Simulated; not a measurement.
**Preparing SnO2 (P4_2/mnm) as a host crystal**

Aim: the runs on the perfect crystal SnO2 (P4_2/mnm) that a defect calculation needs first.

Main program and level: unnamed code; plane-wave PAW DFT, r2SCAN; single point of the host's primitive cell on a dense mesh; PAW set soft_1, in the first sound run; inputs show where later runs differ.

## (1) Starting point

It takes space group P4_2/mnm (No. 136, tetragonal). The conventional cell has a = 4.686 Å, b = 4.686 Å, c = 3.153 Å, α = 90.00°, β = 90.00°, γ = 90.00°. Sn has 6 O at 2.03 Å nearest. O has 3 Sn at 2.03 Å nearest. Farther neighbours and most contacts between anions are not listed.

## (2) Primitive cell on a dense mesh

A dense mesh gives the host's converged energy, against which the supercell's sampling is tested.

File dense/input.yaml:

```yaml
crystal:
  lattice:
    - [4.6863852635, 0.0, 0.0]
    - [0.0, 4.6863852635, 0.0]
    - [0.0, 0.0, 3.1526712429]
  atoms:
    - { symbol: Sn, position: [0.5, 0.5, 0.5] }
    - { symbol: Sn, position: [0.0, 0.0, 0.0] }
    - { symbol: O, position: [0.1940572332, 0.8059427668, 0.5] }
    - { symbol: O, position: [0.8059427668, 0.1940572332, 0.5] }
    - { symbol: O, position: [0.3059427668, 0.3059427668, 0.0] }
    - { symbol: O, position: [0.6940572332, 0.6940572332, 0.0] }
basis:
  ecutwfc: 500
  xc_grid: 2
hamiltonian:
  xc: r2scan
  pseudopotentials: { kind: paw, paw: { folder: soft_1 } }
kpoints:
  mp_grid: { grid: [6, 6, 9] }
scf:
  occupations: { method: fermi_dirac, width: 0.01 }
  max_iter: 80
```

Launch:

```console
$ dft run input.yaml --threads 4 --pin off --max-ram 15073MiB --backend cpu --events-out ev --progress --plain --runs-dir out
```

Numbers of over 12 decimals in the logs are rounded to 6 here.

The log of the run:

```text
Engine: dft, aarch64-unknown-linux-gnu
Pseudopotentials: kind: paw
Pseudopotential: Sn, paw, valence charge 14, recommended cutoff 500 eV (meta_gga), soft_1/Sn.paw
Pseudopotential: O, paw, valence charge 6, recommended cutoff 500 eV (meta_gga), soft_1/O.paw
Functional definition: r2SCAN
  parameter k0 = 0.174
  parameter k1 = 0.065
  parameter a1 = 4.9479
  exchange = r2scan_x(k0 = k0, k1 = k1, a1 = a1)
  correlation = r2scan_c
Crystal: 6 atoms, lattice volume = 69.240 Å³
Basis set: ecut = 500 eV, 1779 PW (Γ), exchange–correlation on 72×72×48 points (8 copies of the dense FFT grid, shifted against one another)
Bands: 32, of which v1, the nominal top of the filled ones, is band 26 counted from 1 (25 counted from 0)
Symmetry: 16 space group operations
Space group: P42/mnm (ITA 136), of the structure as read, at distance tolerance 4.1e-5 Å
k-points: 50 of 324
Non-local potential: Sn, projectors of the file, l = 0: 2, l = 1: 2, l = 2: 2, l = 3: 1
Non-local potential: O, projectors of the file, l = 0: 2, l = 1: 2, l = 2: 1
PAW form: soft (Blöchl's): semilocal exchange-correlation on the pseudo side does not see the compensation charge
PAW frozen core: Sn, regenerated for the run's functional (the file was generated under x = pbe(κ = 0.804, μ = 0.219515), c = pbe(β = 0.066725))
PAW frozen core: O, regenerated for the run's functional (the file was generated under x = pbe(κ = 0.804, μ = 0.219515), c = pbe(β = 0.066725))
PAW one-centre angular grid: Sn, 590 points (default); XC on 160 Gauss nodes
PAW one-centre angular grid: O, 302 points (default); XC on 160 Gauss nodes
Initial density: superposition of atomic densities (chi_scale 0.1, normalization cell, long waves kept (reshape's long-wave potential 0.00 eV rms))
Initial wavefunctions: pseudopotential atomic-orbital guess
Functional: x = r2scan, c = r2scan; τ floored in thin density (d = 2e-4 eV/Å³)
SCF iter   1: F=—  HF=-14352.780723 eV  |F-HF|=—  |Δ(HF+E_count)|=         —  Δρ=8.91e-2  dr2=4.41e0  dr2_τ=5.90e-1  ethr=3.10e-3  ⟨swp⟩=6.1  Hψ=7218  notcnv=0
preconditioner: auto → Resta (q_TF=auto, 2.601 Å⁻¹)  ε∞=3.2  [insulator: Δε(μ)=2.562 eV  Ē_g=21.609 eV  σ=0.010 eV  W_gap=1.00  n_scr=18 (ndim 8)  ℏωp=32.2 eV  f_vac=0.000  D(μ)=0.00/eV (n_scr^D=0)  ε∞_Penn≈3.2]
SCF iter   2: F=—  HF=-14352.317299 eV  |F-HF|=—  |Δ(HF+E_count)|=   4.63e-1  Δρ=4.21e-2  dr2=6.75e-1  dr2_τ=7.00e-2  ethr=3.10e-3  ⟨swp⟩=2.0  Hψ=3008  notcnv=0  defer=87
SCF iter   3: F=—  HF=-14352.451433 eV  |F-HF|=—  |Δ(HF+E_count)|=   1.34e-1  Δρ=1.42e-2  dr2=1.03e-1  dr2_τ=7.65e-3  ethr=1.30e-3  ⟨swp⟩=3.1  Hψ=3028  notcnv=0  defer=37
automatic band count: iteration 3 solves 31 bands in place of 32: the levels show a gap, and the empty bands left out lie too high to hold charge; the band table lists the bands solved (type scf.n_extra_bands for more)
SCF iter   4: F=—  HF=-14352.461134 eV  |F-HF|=—  |Δ(HF+E_count)|=   9.70e-3  Δρ=2.59e-3  dr2=2.33e-3  dr2_τ=3.91e-4  ethr=1.98e-4  ⟨swp⟩=2.3  Hψ=2332  notcnv=0  defer=37
SCF iter   5: F=—  HF=-14352.462191 eV  |F-HF|=—  |Δ(HF+E_count)|=   1.06e-3  Δρ=6.12e-4  dr2=1.45e-4  dr2_τ=1.49e-5  ethr=4.49e-6  ⟨swp⟩=2.0  Hψ=2309  notcnv=0  defer=37
SCF iter   6: F=—  HF=-14352.462276 eV  |F-HF|=—  |Δ(HF+E_count)|=   8.56e-5  Δρ=1.01e-4  dr2=4.80e-6  dr2_τ=5.80e-7  ethr=2.78e-7  ⟨swp⟩=2.0  Hψ=2376  notcnv=0  defer=37
SCF iter   7: F=—  HF=-14352.462275 eV  |F-HF|=—  |Δ(HF+E_count)|=   1.58e-6  Δρ=8.57e-6  dr2=4.05e-8  dr2_τ=2.58e-9  ethr=1.92e-10  ⟨swp⟩=2.1  Hψ=5248  notcnv=0
SCF iter   8: F=-14352.462275 eV  HF=-14352.462275 eV  |F-HF|=1.66e-10  |Δ(HF+E_count)|=   2.79e-8  Δρ=1.55e-6  dr2=1.61e-9  dr2_τ=1.07e-10  ethr=7.80e-11  ⟨swp⟩=1.0  Hψ=4812  notcnv=0
SCF 1 converged in 8 iterations: F = -14352.462275 eV  dr2 = 1.61e-9
  greatest PAW one-centre occupation: 0.996 electrons in one spin orbital (limit 2), on the Sn atom at site 0 (counted from 0), in its partial waves of l = 2
SCF converged after 8 iterations
Free energy (F): -14352.462275 eV
Harris-Foulkes:  -14352.462275 eV  (|F-HF|=1.66e-10)
Internal energy: -14352.462275 eV  (E = F + TS)
E sigma→0 (E₀):  -14352.462275 eV
Fermi energy:    10.796071 eV
--- Per-component energies (eV) ---
  E_band       = -125.948288
  E_kinetic    = 1027.789015
  E_local      = -3101.688141  (includes V_loc(G=0)·N_el)
  E_nonlocal   = 499.396315
  E_hartree    = 1427.494592
  E_xc         = -514.550050
  E_vxc        = -578.025598  (∫ρ·V_xc dr)
  E_paw        = -9461.831811  (= ΣΔE_a)
  E_vpaw       = -864.467387  (= ΣTr[D̂ρ^β])
  E_aug_tail   = 0.001278  (compensation charges beyond the density's cutoff)
  E_vtau       = 36.057472  (kinetic-family band-sum trace: ∫τ·v_τ [+ j·A + Jᵃ·Aᵃ] dr)
  E_ewald      = -4230.416351
  E_core_change = 1.342878  (= ΣΔE_core)
  E_smearing   = -0.000000  (= −TS)
  E_closure    = -0.000000  (closes the sum)
  Σ components = -14352.462275   (vs F -14352.462275, Δ=0.00e0)
```

Run time: 3.6 s. Hardware: 4 threads of Arm Neoverse V2, shared host; peak memory 0.43 GiB.

## (3) Self-consistent run

This step: plane-wave PAW DFT, r2SCAN; single point of the defect-free supercell, a test of its k-points; PAW set soft_1.

System of this step: SnO2 (P4_2/mnm). The cell holds 72 atoms: 24 Sn and 48 O. Its edges and angles: a = 9.373 Å, b = 9.373 Å, c = 9.458 Å, α = 90.0°, β = 90.0°, γ = 90.0°.

File pristine.sampling/input.yaml:

```yaml
crystal:
  lattice:
    - [9.372770527, 0.0, 0.0]
    - [0.0, 9.372770527, 0.0]
    - [0.0, 0.0, 9.4580137286]
  atoms:
    - { symbol: Sn, position: [0.25, 0.25, 0.1666666667] }
    - { symbol: Sn, position: [0.0, 0.0, 0.0] }
    - { symbol: O, position: [0.0970286166, 0.4029713834, 0.1666666667] }
    - { symbol: O, position: [0.4029713834, 0.0970286166, 0.1666666667] }
    - { symbol: O, position: [0.1529713834, 0.1529713834, 0.0] }
    - { symbol: O, position: [0.3470286166, 0.3470286166, 0.0] }
    - { symbol: Sn, position: [0.25, 0.25, 0.5] }
    - { symbol: Sn, position: [0.0, 0.0, 0.3333333333] }
    - { symbol: O, position: [0.0970286166, 0.4029713834, 0.5] }
    - { symbol: O, position: [0.4029713834, 0.0970286166, 0.5] }
    - { symbol: O, position: [0.1529713834, 0.1529713834, 0.3333333333] }
    - { symbol: O, position: [0.3470286166, 0.3470286166, 0.3333333333] }
    - { symbol: Sn, position: [0.25, 0.25, 0.8333333333] }
    - { symbol: Sn, position: [0.0, 0.0, 0.6666666667] }
    - { symbol: O, position: [0.0970286166, 0.4029713834, 0.8333333333] }
    - { symbol: O, position: [0.4029713834, 0.0970286166, 0.8333333333] }
    - { symbol: O, position: [0.1529713834, 0.1529713834, 0.6666666667] }
    - { symbol: O, position: [0.3470286166, 0.3470286166, 0.6666666667] }
    - { symbol: Sn, position: [0.25, 0.75, 0.1666666667] }
    - { symbol: Sn, position: [0.0, 0.5, 0.0] }
    - { symbol: O, position: [0.0970286166, 0.9029713834, 0.1666666667] }
    - { symbol: O, position: [0.4029713834, 0.5970286166, 0.1666666667] }
    - { symbol: O, position: [0.1529713834, 0.6529713834, 0.0] }
    - { symbol: O, position: [0.3470286166, 0.8470286166, 0.0] }
    - { symbol: Sn, position: [0.25, 0.75, 0.5] }
    - { symbol: Sn, position: [0.0, 0.5, 0.3333333333] }
    - { symbol: O, position: [0.0970286166, 0.9029713834, 0.5] }
    - { symbol: O, position: [0.4029713834, 0.5970286166, 0.5] }
    - { symbol: O, position: [0.1529713834, 0.6529713834, 0.3333333333] }
    - { symbol: O, position: [0.3470286166, 0.8470286166, 0.3333333333] }
    - { symbol: Sn, position: [0.25, 0.75, 0.8333333333] }
    - { symbol: Sn, position: [0.0, 0.5, 0.6666666667] }
    - { symbol: O, position: [0.0970286166, 0.9029713834, 0.8333333333] }
    - { symbol: O, position: [0.4029713834, 0.5970286166, 0.8333333333] }
    - { symbol: O, position: [0.1529713834, 0.6529713834, 0.6666666667] }
    - { symbol: O, position: [0.3470286166, 0.8470286166, 0.6666666667] }
    - { symbol: Sn, position: [0.75, 0.25, 0.1666666667] }
    - { symbol: Sn, position: [0.5, 0.0, 0.0] }
    - { symbol: O, position: [0.5970286166, 0.4029713834, 0.1666666667] }
    - { symbol: O, position: [0.9029713834, 0.0970286166, 0.1666666667] }
    - { symbol: O, position: [0.6529713834, 0.1529713834, 0.0] }
    - { symbol: O, position: [0.8470286166, 0.3470286166, 0.0] }
    - { symbol: Sn, position: [0.75, 0.25, 0.5] }
    - { symbol: Sn, position: [0.5, 0.0, 0.3333333333] }
    - { symbol: O, position: [0.5970286166, 0.4029713834, 0.5] }
    - { symbol: O, position: [0.9029713834, 0.0970286166, 0.5] }
    - { symbol: O, position: [0.6529713834, 0.1529713834, 0.3333333333] }
    - { symbol: O, position: [0.8470286166, 0.3470286166, 0.3333333333] }
    - { symbol: Sn, position: [0.75, 0.25, 0.8333333333] }
    - { symbol: Sn, position: [0.5, 0.0, 0.6666666667] }
    - { symbol: O, position: [0.5970286166, 0.4029713834, 0.8333333333] }
    - { symbol: O, position: [0.9029713834, 0.0970286166, 0.8333333333] }
    - { symbol: O, position: [0.6529713834, 0.1529713834, 0.6666666667] }
    - { symbol: O, position: [0.8470286166, 0.3470286166, 0.6666666667] }
    - { symbol: Sn, position: [0.75, 0.75, 0.1666666667] }
    - { symbol: Sn, position: [0.5, 0.5, 0.0] }
    - { symbol: O, position: [0.5970286166, 0.9029713834, 0.1666666667] }
    - { symbol: O, position: [0.9029713834, 0.5970286166, 0.1666666667] }
    - { symbol: O, position: [0.6529713834, 0.6529713834, 0.0] }
    - { symbol: O, position: [0.8470286166, 0.8470286166, 0.0] }
    - { symbol: Sn, position: [0.75, 0.75, 0.5] }
    - { symbol: Sn, position: [0.5, 0.5, 0.3333333333] }
    - { symbol: O, position: [0.5970286166, 0.9029713834, 0.5] }
    - { symbol: O, position: [0.9029713834, 0.5970286166, 0.5] }
    - { symbol: O, position: [0.6529713834, 0.6529713834, 0.3333333333] }
    - { symbol: O, position: [0.8470286166, 0.8470286166, 0.3333333333] }
    - { symbol: Sn, position: [0.75, 0.75, 0.8333333333] }
    - { symbol: Sn, position: [0.5, 0.5, 0.6666666667] }
    - { symbol: O, position: [0.5970286166, 0.9029713834, 0.8333333333] }
    - { symbol: O, position: [0.9029713834, 0.5970286166, 0.8333333333] }
    - { symbol: O, position: [0.6529713834, 0.6529713834, 0.6666666667] }
    - { symbol: O, position: [0.8470286166, 0.8470286166, 0.6666666667] }
basis:
  ecutwfc: 500
  xc_grid: 2
hamiltonian:
  xc: r2scan
  pseudopotentials: { kind: paw, paw: { folder: soft_1 } }
kpoints:
  mp_grid: { grid: [1, 1, 1], shift: [0.25, 0.25, 0.25] }
scf:
  occupations: { method: fermi_dirac, width: 0.01 }
  max_iter: 80
```

The log of the run:

```text
[...]
Crystal: 72 atoms, lattice volume = 830.875 Å³
Basis set: ecut = 500 eV, 21079 PW (Γ), exchange–correlation on 144×144×144 points (8 copies of the dense FFT grid, shifted against one another)
Bands: 384, of which v1, the nominal top of the filled ones, is band 312 counted from 1 (311 counted from 0)
Symmetry: 48 space group operations
k-points: 1
[...]
SCF iter   1: F=—  HF=-172233.372008 eV  |F-HF|=—  |Δ(HF+E_count)|=         —  Δρ=8.91e-2  dr2=5.30e1  dr2_τ=7.09e0  ethr=3.10e-3  ⟨swp⟩=5.0  Hψ=1393  notcnv=0  defer=48
[...]
SCF iter   8: F=-172229.553362 eV  HF=-172229.553362 eV  |F-HF|=5.70e-7  |Δ(HF+E_count)|=   1.55e-7  Δρ=1.15e-5  dr2=8.31e-7  dr2_τ=9.14e-8  ethr=1.33e-10  ⟨swp⟩=4.0  Hψ=826  notcnv=0
SCF 1 converged in 8 iterations: F = -172229.553362 eV  dr2 = 8.31e-7
[...]
SCF converged after 8 iterations
Free energy (F): -172229.553362 eV
[...]
Internal energy: -172229.553362 eV  (E = F + TS)
E sigma→0 (E₀):  -172229.553362 eV
Fermi energy:    11.219732 eV
[...]
```

The job ended after 12 s (4 threads; peak memory 2.3 GiB; 46 s of CPU time).

This step gave:

```
energy over dense mesh : -8.42e-5 eV/atom
```

(Continued in part 2 of 3.)

[Logs are printed without paths, hosts, clocks, repeated set-up lines and the standing remarks that a program may print on its own settings, such as how far it seeks lower states.]

[Hosts, paths, dates, database ids (printed as entryN), source tags and the programs' standing remarks are cut or masked in the printed files.]

[Runs of the host that timed out are not shown.]

[For some hosts the program warned that the k-mesh of the response run may be too coarse for force constants and the static dielectric constant; such warnings are not always shown.]

[The program warned that the k-mesh of a response run behind this text may be too coarse: force constants, and the static dielectric constant and all else formed from them, are not shown converged.]
